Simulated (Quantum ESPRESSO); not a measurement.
# Carriers in CaMoO4 (powellite)

Wanted: the gap, valleys, effective masses and constant-relaxation-time transport of CaMoO4 (powellite).

Calculated with Quantum ESPRESSO 7.5; DFT PBEsol, scalar-relativistic, plane waves, PseudoDojo norm-conserving pseudopotentials.

Experimental background.

“The high-pressure behavior of CaMoO4” (2017, arxiv:1709.09825) reports for CaMoO4, tetragonal scheelite, by optical absorption (thin platelet cleaved from flux-grown single crystal): band gap (direct optical gap from absorption edge) 4.5 ± 0.05 eV [optical absorption-edge gap of a thin platelet; excitonic effects not separated].

Report form: the programs' logs are mostly left out.

## Step 1: Starting point

The structure is tetragonal, space group I4_1/a (No. 88). The conventional cell has a = 5.224 Å, b = 5.224 Å, c = 11.428 Å, α = 90.00°, β = 90.00°, γ = 90.00°. Nearest to Ca lie 8 O at 2.44 to 2.47 Å. Nearest to Mo lie 4 O at 1.77 Å. Nearest to O lie 1 Mo at 1.77 Å and 2 Ca at 2.44 to 2.47 Å. Farther neighbours and most contacts between anions are not listed.

## Step 2: A first look on a coarse mesh

A cheap first run: it tells metal from semiconductor and sets the mesh and the occupations of what follows.

File probe.in:

```
&control
   calculation = 'scf'
   prefix = 'x'
   outdir = './tmp'
   pseudo_dir = './pseudo'
   tprnfor = .true.
   tstress = .true.
   verbosity = 'high'
/
&system
   ibrav = 0
   nat = 12
   ntyp = 3
   ecutwfc = 84.0
   occupations = 'smearing'
   smearing = 'gaussian'
   degauss = 0.01
/
&electrons
   conv_thr = 1.0d-07
   mixing_beta = 0.7
   electron_maxstep = 100
/
ATOMIC_SPECIES
 Ca     40.0780  Ca.upf
 Mo     95.9500  Mo.upf
 O      15.9990  O.upf
CELL_PARAMETERS angstrom
    -2.611800000    2.611800000    5.714250000
     2.611800000   -2.611800000    5.714250000
     2.611800000    2.611800000   -5.714250000
ATOMIC_POSITIONS crystal
 Ca     0.750000000   0.250000000   0.500000000
 Ca     0.000000000   0.000000000   0.000000000
 Mo     0.250000000   0.750000000   0.500000000
 Mo     0.500000000   0.500000000   0.000000000
 O      0.577760000   0.982460000   0.891420000
 O      0.732460000   0.341040000   0.904700000
 O      0.091040000   0.686340000   0.108580000
 O      0.436340000   0.827760000   0.095300000
 O      0.172240000   0.267540000   0.608580000
 O      0.017540000   0.908960000   0.595300000
 O      0.658960000   0.563660000   0.391420000
 O      0.313660000   0.422240000   0.404700000
K_POINTS automatic
 6 6 6 0 0 0
```

On the command line:

```console
OMP_NUM_THREADS=1 mpirun -n 4 pw.x -nk 4 -in probe.in > probe.out
```

The job ended after 4.4 min (4 MPI ranks of Intel Xeon 6975P-C (Granite Rapids), shared host; peak memory 0.34 GiB).

This step gave:

```yaml
free_energy: -9529.6100 eV
energy_per_atom: -794.1342 eV
volume_per_atom: 12.99 Å³
pressure: -0.5157 GPa
gap_on_the_ground_state_mesh: 3.442 eV
```

Force by atom:

```
atom  x (eV/Å)  y (eV/Å)  z (eV/Å)   size
 Ca1     0.000     0.000     0.000  0.000
 Ca2     0.000     0.000     0.000  0.000
 Mo3     0.000     0.000     0.000  0.000
 Mo4     0.000     0.000     0.000  0.000
  O5     0.108     0.160     0.134  0.235
  O6    -0.160     0.108     0.134  0.235
  O7    -0.108    -0.160     0.134  0.235
  O8     0.160    -0.108     0.134  0.235
  O9    -0.108    -0.160    -0.134  0.235
 O10     0.160    -0.108    -0.134  0.235
 O11     0.108     0.160    -0.134  0.235
 O12    -0.160     0.108    -0.134  0.235
```

The cell starts near rest (-0.5 GPa), and the mesh shows a gap of 3.44 eV.

## Step 3: Ground state

The self-consistent density of the unstrained cell, on which its band runs build.

scf.in, as its differences from probe.in of step 2:

```diff
@@ -7,3 +7,2 @@
    tstress = .true.
-   verbosity = 'high'
 /
@@ -14,8 +13,7 @@
    ecutwfc = 84.0
-   occupations = 'smearing'
-   smearing = 'gaussian'
-   degauss = 0.01
+   occupations = 'fixed'
+   nbnd = 50
 /
 &electrons
-   conv_thr = 1.0d-07
+   conv_thr = 1.0d-12
    mixing_beta = 0.7
```

On the command line:

```console
OMP_NUM_THREADS=1 mpirun -n 4 pw.x -nk 4 -in scf.in > scf.out
```

It took 7.4 min on 4 MPI ranks; peak memory 0.33 GiB; 29 min of CPU time.

This step gave:

| Quantity | Value |
| --- | --- |
| pressure | -0.526 GPa |
| gap on the ground-state mesh | 3.443 eV |

Force by atom:

```
atom  x (eV/Å)  y (eV/Å)  z (eV/Å)   size
 Ca1     0.000     0.000     0.000  0.000
 Ca2     0.000     0.000     0.000  0.000
 Mo3     0.000     0.000     0.000  0.000
 Mo4     0.000     0.000     0.000  0.000
  O5     0.108     0.160     0.135  0.236
  O6    -0.160     0.108     0.135  0.236
  O7    -0.108    -0.160     0.135  0.236
  O8     0.160    -0.108     0.135  0.236
  O9    -0.108    -0.160    -0.135  0.236
 O10     0.160    -0.108    -0.135  0.236
 O11     0.108     0.160    -0.135  0.236
 O12    -0.160     0.108    -0.135  0.236
```

At this level the gap is 3.44 eV on the k-mesh of the self-consistent run, which can miss the band edges.

## Step 4: Bands over the whole zone

Transport needs the bands over the whole zone. They are solved at fixed density on 10×10×10 points, with empty bands.

nscf.in, as its differences from scf.in of step 3:

```diff
@@ -1,3 +1,4 @@
 &control
-   calculation = 'scf'
+  verbosity = 'high'
+   calculation = 'nscf'
    prefix = 'x'
@@ -5,6 +6,5 @@
    pseudo_dir = './pseudo'
-   tprnfor = .true.
-   tstress = .true.
 /
 &system
+  nbnd = 66
    ibrav = 0
@@ -14,5 +14,6 @@
    occupations = 'fixed'
-   nbnd = 50
 /
 &electrons
+  diago_full_acc = .true.
+  diago_thr_init = 1.0d-9
    conv_thr = 1.0d-12
@@ -43,2 +44,2 @@
 K_POINTS automatic
- 6 6 6 0 0 0
+ 10 10 10 0 0 0
```

On the command line:

```console
OMP_NUM_THREADS=1 mpirun -n 4 pw.x -nk 4 -in nscf.in > nscf.out
```

Elapsed: 16 min, on 4 MPI ranks; peak memory 0.2 GiB; 63 min of CPU time.

Numbers from this step:

* gap on the band mesh: 3.443 eV

## Step 5: Effective masses

Central differences along 13 directions give the curvature at each extremum. Two step lengths are used, which the caption names.

bands.in, as its differences from nscf.in of step 4:

```diff
@@ -2,3 +2,3 @@
   verbosity = 'high'
-   calculation = 'nscf'
+   calculation = 'bands'
    prefix = 'x'
@@ -43,3 +43,12 @@
  O      0.313660000   0.422240000   0.404700000
-K_POINTS automatic
- 10 10 10 0 0 0
+K_POINTS crystal
+ 106
+   0.000000000  0.000000000  0.000000000 1
+  -0.003325447  0.003325447  0.003325447 1
+   0.003325447 -0.003325447  0.003325447 1
+   0.007275609  0.007275609 -0.007275609 1
+   0.000000000  0.000000000  0.004702892 1
+  -0.004702892  0.004702892  0.000000000 1
+   0.002793186  0.007496079 -0.002793186 1
+  -0.007496079 -0.002793186  0.007496079 1
+      [... 98 more points cut here ...]
```

On the command line:

```console
OMP_NUM_THREADS=1 mpirun -n 4 pw.x -nk 4 -in bands.in > bands.out
```

It took 9.8 min on 4 MPI ranks; peak memory 0.2 GiB.

Numbers from this step:

- gap: 3.443 eV
- least direct gap at the extrema: 3.443 eV

Principal masses from central differences at 0.008 and 0.03 1/Å; none where several bands meet, where no mass tensor could be fitted or where the gap at the point is too small for a parabola; 0.04 and 0.08 1/Å away from Γ, extrapolated to zero step, since the plane-wave count jumps with k. Band extrema:

```
      band  point  k1  k2  k3  valleys in the zone  degeneracy  E - E_VBM (eV)  direct gap there (eV)  m1 (m_e)  m2 (m_e)  m3 (m_e)  DOS mass of one valley (m_e)  conductivity mass (m_e)  non-parabolicity (1/eV)
conduction      Γ   0   0   0                    1           1           3.443                  3.443         2         2       5.3                          2.77                     2.53                        -
   valence      Γ   0   0   0                    1           2               0                  3.443         -         -         -                             -                        -                        -
```

Cartesian directions of the cell. Directional masses, by row:

```
      band  point  branch from the edge  offset from the edge (eV)  m along 100 (m_e)  m along 010 (m_e)  m along 001 (m_e)  m along 110 (m_e)  m along 101 (m_e)  m along 011 (m_e)  m along 111 (m_e)
conduction      Γ                     1                          0                  2                  2               5.31                  2               2.91               2.91               2.53
   valence      Γ                     1                          0               1.76               1.76               6.55               3.09               2.77               2.77               3.75
   valence      Γ                     2                          0               1.47               1.47               6.55               1.08               2.41               2.41                1.5
```

The band alignment (eV, zero at the valence-band maximum):

```
              energy (eV)
conduction Γ         3.44
   valence Γ         0.00
   valence Γ         0.00
```

The refined gap is 3.443 eV, within a few meV of the value on the ground-state mesh.

(Part 1 of 2 ends here.)

[Launcher and loader lines and one remark on files are left out of these logs.]

[Logs are printed without paths, hosts, clocks, repeated set-up lines and the standing remarks that a program may print on its own settings, such as how far it seeks lower states.]

[Hosts, paths, dates, database ids (printed as entryN), source tags and the programs' standing remarks are cut or masked in the printed files.]
